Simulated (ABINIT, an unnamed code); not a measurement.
# A GW chain in ABINIT: AlP (P6_3mc), part 2 of 3

Wanted: ground state, empty states, screening and self-energy for AlP (P6_3mc).

ABINIT 10.8.3.22 (patched build); LDA and many-body steps on it, plane waves. Known limits of the many-body steps: not at the basis limit; coarse k mesh.

So far. Step 2 (Ground state): The gap is indirect, with the least direct gap 0.45 eV higher.

**3. Bands along the symmetry lines**

Level of this step: DFT, LDA, plane waves, norm-conserving pseudopotentials (ABINIT).

The cheap functional maps the bands first; the places of the edges decide which points the dearer methods must see.

run.abi

```
acell 3*1.0 Angstrom
rprim 
  3.863482788917 0.000000000021 0.000000000000
  -1.931741394477 3.345874242275 0.000000000000
  0.000000000000 0.000000000000 6.341443150000
ntypat 2
znucl 13 15
natom 4
typat 1 1 2 2
xred 
  0.333333333333 0.666666666667 0.000069000000
  0.666666666667 0.333333333333 0.500069000000
  0.333333333333 0.666666666667 0.374931000000
  0.666666666667 0.333333333333 0.874931000000
pp_dirpath "pseudos"
pseudos "Al.upf, P.upf"
ecut 18
iscf -2
irdden 1
kptopt 0
nkpt 75
kpt 
  0.00000000 0.00000000 0.00000000
  0.06250000 0.00000000 0.00000000
  0.12500000 0.00000000 0.00000000
  0.18750000 0.00000000 0.00000000
  0.25000000 0.00000000 0.00000000
  0.31250000 0.00000000 0.00000000
  0.37500000 0.00000000 0.00000000
  0.43750000 0.00000000 0.00000000
  0.50000000 0.00000000 0.00000000
  0.47916667 0.04166667 0.00000000
  0.45833333 0.08333333 0.00000000
  0.43750000 0.12500000 0.00000000
  0.41666666 0.16666666 0.00000000
  0.39583333 0.20833333 0.00000000
  0.37500000 0.25000000 0.00000000
  0.35416666 0.29166666 0.00000000
  0.33333333 0.33333333 0.00000000
  0.29166666 0.29166666 0.00000000
  0.25000000 0.25000000 0.00000000
  0.20833333 0.20833333 0.00000000
  0.16666666 0.16666666 0.00000000
  0.12500000 0.12500000 0.00000000
  0.08333333 0.08333333 0.00000000
  0.04166667 0.04166667 0.00000000
  0.00000000 0.00000000 0.00000000
  0.00000000 0.00000000 0.06250000
  0.00000000 0.00000000 0.12500000
  0.00000000 0.00000000 0.18750000
  0.00000000 0.00000000 0.25000000
  0.00000000 0.00000000 0.31250000
  0.00000000 0.00000000 0.37500000
  0.00000000 0.00000000 0.43750000
  0.00000000 0.00000000 0.50000000
  0.06250000 0.00000000 0.50000000
  0.12500000 0.00000000 0.50000000
  0.18750000 0.00000000 0.50000000
  0.25000000 0.00000000 0.50000000
  0.31250000 0.00000000 0.50000000
  0.37500000 0.00000000 0.50000000
  0.43750000 0.00000000 0.50000000
  0.50000000 0.00000000 0.50000000
  0.47916667 0.04166667 0.50000000
  0.45833333 0.08333333 0.50000000
  0.43750000 0.12500000 0.50000000
  0.41666666 0.16666666 0.50000000
  0.39583333 0.20833333 0.50000000
  0.37500000 0.25000000 0.50000000
  0.35416666 0.29166666 0.50000000
  0.33333333 0.33333333 0.50000000
  0.29166666 0.29166666 0.50000000
  0.25000000 0.25000000 0.50000000
  0.20833333 0.20833333 0.50000000
  0.16666666 0.16666666 0.50000000
  0.12500000 0.12500000 0.50000000
  0.08333333 0.08333333 0.50000000
  0.04166667 0.04166667 0.50000000
  0.00000000 0.00000000 0.50000000
  0.50000000 0.00000000 0.50000000
  0.50000000 0.00000000 0.43750000
  0.50000000 0.00000000 0.37500000
  0.50000000 0.00000000 0.31250000
  0.50000000 0.00000000 0.25000000
  0.50000000 0.00000000 0.18750000
  0.50000000 0.00000000 0.12500000
  0.50000000 0.00000000 0.06250000
  0.50000000 -0.00000000 0.00000000
  0.33333333 0.33333333 0.50000000
  0.33333333 0.33333333 0.43750000
  0.33333333 0.33333333 0.37500000
  0.33333333 0.33333333 0.31250000
  0.33333333 0.33333333 0.25000000
  0.33333333 0.33333333 0.18750000
  0.33333333 0.33333333 0.12500000
  0.33333333 0.33333333 0.06250000
  0.33333333 0.33333333 0.00000000
istwfk *1
nband 15
nbdbuf 2
tolwfr 1e-08
nstep 40
prtwf 0
prtvol 0
indata_prefix "in"
outdata_prefix "out"
tmpdata_prefix "tmp"
```

Command:

```console
abinit run.abi > log
```

Numbers of over 12 decimals in the logs are rounded to 6 here.

Log:

```text
.Version 10.8.3.22 of ABINIT. v10.8.2 released Aug 2026.

 Symmetries : space group P6_3 m c (#186); Bravais hP (primitive hexag.)
[... echo of the input left out ...]
== DATASET  1 ==================================================================
-   mpi_nproc: 1, omp_nthreads: -1 (-1 if OMP is not activated)

--- !DatasetInfo
iteration_state: {dtset: 1, }
dimensions: {natom: 4, nkpt: 75, mband: 15, nsppol: 1, nspinor: 1, nspden: 1, mpw: 2045, }
cutoff_energies: {ecut:  18.0, pawecutdg:  -1.0, }
electrons: {nelect:   1.60000000E+01, charge:   0.00000000E+00, occopt:   1.00000000E+00, tsmear:   1.00000000E-02, }

 Real(R)+Recip(G) space primitive vectors, cartesian coordinates (Bohr,Bohr^-1):
 R(1)=  7.3009244  0.0000000  0.0000000  G(1)=  0.1369690  0.0790791  0.0000000
 R(2)= -3.6504622  6.3227860  0.0000000  G(2)=  0.0000000  0.1581581  0.0000000
 R(3)=  0.0000000  0.0000000 11.9835908  G(3)=  0.0000000  0.0000000  0.0834474
 Unit cell volume ucvol=  5.5318870E+02 bohr^3
 Angles (23,13,12)=  9.00000000E+01  9.00000000E+01  1.20000000E+02 degrees

 getcut: wavevector=  0.0000  0.0000  0.0000  ngfft=  30  30  48
         ecut(hartree)=     18.000   => boxcut(ratio)=   2.09726

--- Pseudopotential description ------------------------------------------------
- Al Generated using ONCVPSP code by D. R. Hamann
- 13.00000   3.00000  180309                  znucl, zion, pspdat
12 -1012 2 -1 1854                            pspcod,pspxc,lmax,lloc,mmax
     nproj     2     2     2
  pspatm : epsatm=    0.57439143
         --- l  ekb(1:nproj) -->
             0    5.725870    0.726131
             1    6.190420    0.914022
             2   -4.229503   -0.925599
 pspatm: atomic psp has been read  and splines computed

- P Generated using ONCVPSP code by D. R. Hamann
- 15.00000   5.00000  180309                  znucl, zion, pspdat
12 -1012 2 -1 1298                            pspcod,pspxc,lmax,lloc,mmax
     nproj     2     2     2
  pspatm : epsatm=    7.03163270
         --- l  ekb(1:nproj) -->
[...]
pspatm: atomic psp has been read  and splines computed

--------------------------------------------------------------------------------

================================================================================
 prteigrs : about to open file out_EIG
 Non-SCF case, kpt    1 (  0.00000  0.00000  0.00000), residuals and eigenvalues=
  3.92E-09  4.94E-09  3.24E-09  3.22E-09  7.61E-09  2.46E-09  4.23E-09  7.47E-09
  5.73E-09  4.76E-09  5.08E-09  5.87E-09  3.69E-09  3.87E-07  8.69E-06
 -2.7416E-01 -2.1250E-01 -5.6472E-02  1.1733E-01  1.1733E-01  1.4737E-01
  1.5160E-01  1.5160E-01  2.3453E-01  2.6361E-01  3.0418E-01  3.0418E-01
[...]
Non-SCF case, kpt    2 (  0.06250  0.00000  0.00000), residuals and eigenvalues=
  9.52E-09  3.89E-09  3.92E-09  7.70E-09  2.31E-09  3.15E-09  8.28E-09  8.54E-09
[...]
Non-SCF case, kpt   74 (  0.33333  0.33333  0.06250), residuals and eigenvalues=
[...]
Non-SCF case, kpt   75 (  0.33333  0.33333  0.00000), residuals and eigenvalues=
[...]
-1.9496E-01 -1.9496E-01 -2.0085E-02 -2.0085E-02 -7.3209E-04  5.5162E-02
  5.5162E-02  6.1279E-02  2.2885E-01  3.7239E-01  3.7239E-01  3.7427E-01
[...]
--- !ResultsGS
iteration_state: {dtset: 1, }
comment   : Summary of ground state results
lattice_vectors:
- [  7.3009244,   0.0000000,   0.0000000, ]
- [ -3.6504622,   6.3227860,   0.0000000, ]
- [  0.0000000,   0.0000000,  11.9835908, ]
lattice_lengths: [   7.30092,    7.30092,   11.98359, ]
lattice_angles: [ 90.000,  90.000, 120.000, ] # degrees, (23, 13, 12)
lattice_volume:   5.5318870E+02
convergence: {deltae:  0.000E+00, res2:  0.000E+00, residm:  9.994E-09, diffor:  0.000E+00, }
etotal    :  -1.87230185E+01
entropy   :   0.00000000E+00
fermie    :   1.51598032E-01
cartesian_stress_tensor: null
pressure_GPa: null
xred      :
- [  3.3333E-01,   6.6667E-01,   6.9000E-05, Al]
- [  6.6667E-01,   3.3333E-01,   5.0007E-01, Al]
- [  3.3333E-01,   6.6667E-01,   3.7493E-01,  P]
- [  6.6667E-01,   3.3333E-01,   8.7493E-01,  P]
cartesian_forces: null
force_length_stats: {min: null, max: null, mean: null, }

 Integrated electronic density in atomic spheres:
 ------------------------------------------------
 Atom  Sphere_radius  Integrated_density
[...]
================================================================================

 ----iterations are completed or convergence reached----

 Mean square residual over all n,k,spin=   57.390E-10; max=  99.942E-10
 reduced coordinates (array xred) for    4 atoms
[...]
0.333333333333      0.666666666667      0.374931000000
       0.666666666667      0.333333333333      0.874931000000

 cartesian coordinates (angstrom) at end:
    1     -1.233e-11     2.230583     0.00043756
    2      1.931741     1.115291     3.171159
    3     -1.233e-11     2.230583     2.377604
    4      1.931741     1.115291     5.548325
 length scales=  1.889726125908  1.889726125908  1.889726125908 bohr
              =  1.000000000000  1.000000000000  1.000000000000 angstroms
 prteigrs : about to open file out_EIG
 Eigenvalues (hartree) for nkpt=  75  k points:
 kpt#   1, nband= 15, wtk=  1.00000, kpt=  0.0000  0.0000  0.0000 (reduced coord)
[...]
kpt#   2, nband= 15, wtk=  1.00000, kpt=  0.0625  0.0000  0.0000 (reduced coord)
[...]
kpt#   3, nband= 15, wtk=  1.00000, kpt=  0.1250  0.0000  0.0000 (reduced coord)
[...]
kpt#  74, nband= 15, wtk=  1.00000, kpt=  0.3333  0.3333  0.0625 (reduced coord)
  -0.19489   -0.19489   -0.02131   -0.02131   -0.00033    0.05719    0.05719    0.06027
   0.23076    0.36062    0.36062    0.37422    0.39341    0.39341    0.43507
 kpt#  75, nband= 15, wtk=  1.00000, kpt=  0.3333  0.3333  0.0000 (reduced coord)
  -0.19496   -0.19496   -0.02009   -0.02009   -0.00073    0.05516    0.05516    0.06128
   0.22885    0.37239    0.37239    0.37427    0.38796    0.38796    0.42825

== END DATASET(S) ==============================================================
================================================================================

 -outvars: echo values of variables after computation  --------
            nband          15
             nkpt          75
          spgroup         186
 [... the other variables as echoed above ...]

 Calculation completed.
```

Numbers from this step:

- gap: 1.808 eV
- k of the valence top: 0, 0, 0
- k of the conduction bottom: 0.5, 0, 0
- least direct gap: 2.257 eV

The gap is 1.808 eV, as in the run before at this level.

Electronic bands along the path, in eV, zero at the top of the highest filled band; v1 is the highest filled band, c1 the lowest empty one:

| point | v4 | v3 | v2 | v1 | c1 | c2 | c3 | c4 |
| --- | --- | --- | --- | --- | --- | --- | --- | --- |
| Γ | -0.93 | -0.12 | 0.00 | 0.00 | 2.26 | 3.05 | 4.15 | 4.15 |
| halfway | -2.50 | -1.69 | -0.74 | -0.45 | 2.52 | 3.97 | 4.36 | 4.91 |
| M | -3.54 | -2.20 | -2.07 | -0.86 | 1.81 | 3.27 | 3.87 | 4.65 |
| halfway | -3.55 | -2.95 | -2.16 | -1.75 | 2.66 | 3.43 | 5.02 | 5.29 |
| K | -4.15 | -2.62 | -2.62 | -2.46 | 2.10 | 6.01 | 6.01 | 6.06 |
| halfway | -3.04 | -2.15 | -1.00 | -0.89 | 3.61 | 3.92 | 4.49 | 4.58 |
| Γ | -0.93 | -0.12 | 0.00 | 0.00 | 2.26 | 3.05 | 4.15 | 4.15 |
| halfway | -0.82 | -0.82 | -0.16 | -0.16 | 2.47 | 3.73 | 4.26 | 4.26 |
| A | -0.51 | -0.51 | -0.51 | -0.51 | 3.08 | 3.08 | 4.67 | 4.67 |
| halfway | -1.97 | -1.97 | -1.17 | -1.17 | 2.91 | 2.91 | 4.68 | 4.68 |
| L | -1.67 | -1.67 | -1.64 | -1.64 | 2.17 | 2.17 | 3.18 | 3.18 |
| halfway | -2.76 | -2.76 | -1.36 | -1.36 | 2.75 | 2.75 | 4.18 | 4.18 |
| H | -3.49 | -3.49 | -1.24 | -1.24 | 2.99 | 2.99 | 4.60 | 4.60 |
| halfway | -1.97 | -1.97 | -1.68 | -1.68 | 3.55 | 3.55 | 4.82 | 4.82 |
| A | -0.51 | -0.51 | -0.51 | -0.51 | 3.08 | 3.08 | 4.67 | 4.67 |
| jump to L | -1.67 | -1.67 | -1.64 | -1.64 | 2.17 | 2.17 | 3.18 | 3.18 |
| halfway | -2.85 | -2.05 | -1.55 | -1.13 | 2.02 | 2.19 | 3.98 | 4.58 |
| M | -3.54 | -2.20 | -2.07 | -0.86 | 1.81 | 3.27 | 3.87 | 4.65 |
| jump to H | -3.49 | -3.49 | -1.24 | -1.24 | 2.99 | 2.99 | 4.60 | 4.60 |
| halfway | -3.97 | -2.83 | -1.94 | -1.94 | 2.86 | 4.12 | 4.12 | 5.95 |
| K | -4.15 | -2.62 | -2.62 | -2.46 | 2.10 | 6.01 | 6.01 | 6.06 |

**4. Empty states on the mesh, 3×3×2 mesh, 212 bands**

The sums over transitions need many empty states on a uniform mesh; this step solves for them.

run.abi

```
acell 3*1.0 Angstrom
rprim 
  3.863482788917 0.000000000021 0.000000000000
  -1.931741394477 3.345874242275 0.000000000000
  0.000000000000 0.000000000000 6.341443150000
ntypat 2
znucl 13 15
natom 4
typat 1 1 2 2
xred 
  0.333333333333 0.666666666667 0.000069000000
  0.666666666667 0.333333333333 0.500069000000
  0.333333333333 0.666666666667 0.374931000000
  0.666666666667 0.333333333333 0.874931000000
pp_dirpath "pseudos"
pseudos "Al.upf, P.upf"
ecut 18
ngkpt 3 3 2
nshiftk 1
shiftk 0 0 0
kptopt 1
chksymbreak 0
iscf -2
irdden 1
istwfk *1
nband 212
nbdbuf 18
tolwfr 1e-09
nstep 60
prtvol 0
indata_prefix "in"
outdata_prefix "out"
tmpdata_prefix "tmp"
```

Command:

```console
abinit run.abi > log
```

Log:

```text
.Version 10.8.3.22 of ABINIT. v10.8.2 released Aug 2026.

 Symmetries : space group P6_3 m c (#186); Bravais hP (primitive hexag.)
[... echo of the input left out ...]
== DATASET  1 ==================================================================
-   mpi_nproc: 1, omp_nthreads: -1 (-1 if OMP is not activated)

--- !DatasetInfo
iteration_state: {dtset: 1, }
dimensions: {natom: 4, nkpt: 6, mband: 212, nsppol: 1, nspinor: 1, nspden: 1, mpw: 2040, }
cutoff_energies: {ecut:  18.0, pawecutdg:  -1.0, }
electrons: {nelect:   1.60000000E+01, charge:   0.00000000E+00, occopt:   1.00000000E+00, tsmear:   1.00000000E-02, }

 Real(R)+Recip(G) space primitive vectors, cartesian coordinates (Bohr,Bohr^-1):
 R(1)=  7.3009244  0.0000000  0.0000000  G(1)=  0.1369690  0.0790791  0.0000000
 R(2)= -3.6504622  6.3227860  0.0000000  G(2)=  0.0000000  0.1581581  0.0000000
 R(3)=  0.0000000  0.0000000 11.9835908  G(3)=  0.0000000  0.0000000  0.0834474
 Unit cell volume ucvol=  5.5318870E+02 bohr^3
 Angles (23,13,12)=  9.00000000E+01  9.00000000E+01  1.20000000E+02 degrees

 getcut: wavevector=  0.0000  0.0000  0.0000  ngfft=  30  30  48
         ecut(hartree)=     18.000   => boxcut(ratio)=   2.09726

--- Pseudopotential description ------------------------------------------------
- Al Generated using ONCVPSP code by D. R. Hamann
- 13.00000   3.00000  180309                  znucl, zion, pspdat
12 -1012 2 -1 1854                            pspcod,pspxc,lmax,lloc,mmax
     nproj     2     2     2
  pspatm : epsatm=    0.57439143
         --- l  ekb(1:nproj) -->
             0    5.725870    0.726131
             1    6.190420    0.914022
             2   -4.229503   -0.925599
 pspatm: atomic psp has been read  and splines computed

- P Generated using ONCVPSP code by D. R. Hamann
- 15.00000   5.00000  180309                  znucl, zion, pspdat
12 -1012 2 -1 1298                            pspcod,pspxc,lmax,lloc,mmax
     nproj     2     2     2
  pspatm : epsatm=    7.03163270
         --- l  ekb(1:nproj) -->
[...]
pspatm: atomic psp has been read  and splines computed

--------------------------------------------------------------------------------

================================================================================
 prteigrs : about to open file out_EIG
 Non-SCF case, kpt    1 (  0.00000  0.00000  0.00000), residuals and eigenvalues=
  2.21E-10  3.22E-10  4.12E-10  9.73E-11  6.30E-10  8.09E-10  1.57E-10  6.03E-10
  6.84E-10  1.76E-10  1.19E-10  4.45E-10  6.57E-10  5.13E-10  9.48E-10  1.25E-10
  4.91E-10  1.21E-10  2.08E-10  1.05E-10  1.24E-10  2.20E-10  8.08E-10  1.71E-10
[...]
1.01E-05  6.75E-05  1.85E-04  6.90E-04
 -2.7416E-01 -2.1250E-01 -5.6472E-02  1.1733E-01  1.1733E-01  1.4737E-01
  1.5160E-01  1.5160E-01  2.3453E-01  2.6361E-01  3.0418E-01  3.0418E-01
  3.2185E-01  3.6178E-01  3.6178E-01  4.1402E-01  4.1402E-01  4.7944E-01
[...]
3.5327E+00  3.5505E+00  3.5505E+00  3.5713E+00  3.5713E+00  3.5788E+00
  3.5788E+00  3.5874E+00  3.6136E+00  3.6136E+00  3.6151E+00  3.6577E+00
  3.6580E+00  3.6627E+00
 prteigrs : prtvol=0 or 1, do not print more k-points.

--- !ResultsGS
iteration_state: {dtset: 1, }
comment   : Summary of ground state results
lattice_vectors:
- [  7.3009244,   0.0000000,   0.0000000, ]
- [ -3.6504622,   6.3227860,   0.0000000, ]
- [  0.0000000,   0.0000000,  11.9835908, ]
lattice_lengths: [   7.30092,    7.30092,   11.98359, ]
lattice_angles: [ 90.000,  90.000, 120.000, ] # degrees, (23, 13, 12)
lattice_volume:   5.5318870E+02
convergence: {deltae:  0.000E+00, res2:  0.000E+00, residm:  9.983E-10, diffor:  0.000E+00, }
etotal    :  -1.87230185E+01
entropy   :   0.00000000E+00
fermie    :   1.51598032E-01
cartesian_stress_tensor: null
pressure_GPa: null
xred      :
- [  3.3333E-01,   6.6667E-01,   6.9000E-05, Al]
- [  6.6667E-01,   3.3333E-01,   5.0007E-01, Al]
- [  3.3333E-01,   6.6667E-01,   3.7493E-01,  P]
- [  6.6667E-01,   3.3333E-01,   8.7493E-01,  P]
cartesian_forces: null
force_length_stats: {min: null, max: null, mean: null, }

 Integrated electronic density in atomic spheres:
 ------------------------------------------------
 Atom  Sphere_radius  Integrated_density
[...]
================================================================================

 ----iterations are completed or convergence reached----

 Mean square residual over all n,k,spin=   38.116E-11; max=  99.831E-11
 reduced coordinates (array xred) for    4 atoms
[...]
0.333333333333      0.666666666667      0.374931000000
       0.666666666667      0.333333333333      0.874931000000

 cartesian coordinates (angstrom) at end:
    1     -1.233e-11     2.230583     0.00043756
    2      1.931741     1.115291     3.171159
    3     -1.233e-11     2.230583     2.377604
    4      1.931741     1.115291     5.548325
 length scales=  1.889726125908  1.889726125908  1.889726125908 bohr
              =  1.000000000000  1.000000000000  1.000000000000 angstroms
 prteigrs : about to open file out_EIG
 Eigenvalues (hartree) for nkpt=   6  k points:
 kpt#   1, nband=212, wtk=  0.05556, kpt=  0.0000  0.0000  0.0000 (reduced coord)
[...]
3.50255    3.50255    3.51463    3.52557    3.52859    3.52859    3.53266    3.55053
   3.55053    3.57129    3.57129    3.57876    3.57876    3.58737    3.61356    3.61357
   3.61509    3.65770    3.65801    3.66274
 prteigrs : prtvol=0 or 1, do not print more k-points.

== END DATASET(S) ==============================================================
================================================================================

 -outvars: echo values of variables after computation  --------
            nband         212
             nkpt           6
          spgroup         186
 [... the other variables as echoed above ...]

 Calculation completed.
```

This step gave:

```yaml
gap: 2.102 eV
k_of_the_valence_top: 0, 0, 0
k_of_the_conduction_bottom: 0.3333, 0.3333, 0
least_direct_gap: 2.257 eV
k_points_computed: 6
lowest_point_of_the_top_converged_band_above_the_valence_top: 89.5883 eV
```

On this mesh the gap is 2.102 eV. The earlier step found 1.808 eV, so this mesh misses an edge.

(Part 2 of 3 ends here.)

[Paths, hosts, dates, memory and timing lines, banners, echoed tables and standing remarks are left out of the program output.]

[Logs are printed without paths, hosts, clocks, repeated set-up lines and the standing remarks that a program may print on its own settings, such as how far it seeks lower states.]

[Runs of the session that timed out or met a known fault of the program may be left out.]

[Hosts, paths, dates, database ids (printed as entryN), source tags and the programs' standing remarks are cut or masked in the printed files.]

[G0W0 gaps are taken among the corrected bands and points alone; a level outside them can change the order at an edge.]

[Where the unnamed code stands beside ABINIT at settings called matched, ABINIT's density can come from a denser mesh and the files from another edition; pairs whose starting gaps differed by over 0.03 eV were left out, so agreement reads better than it is.]
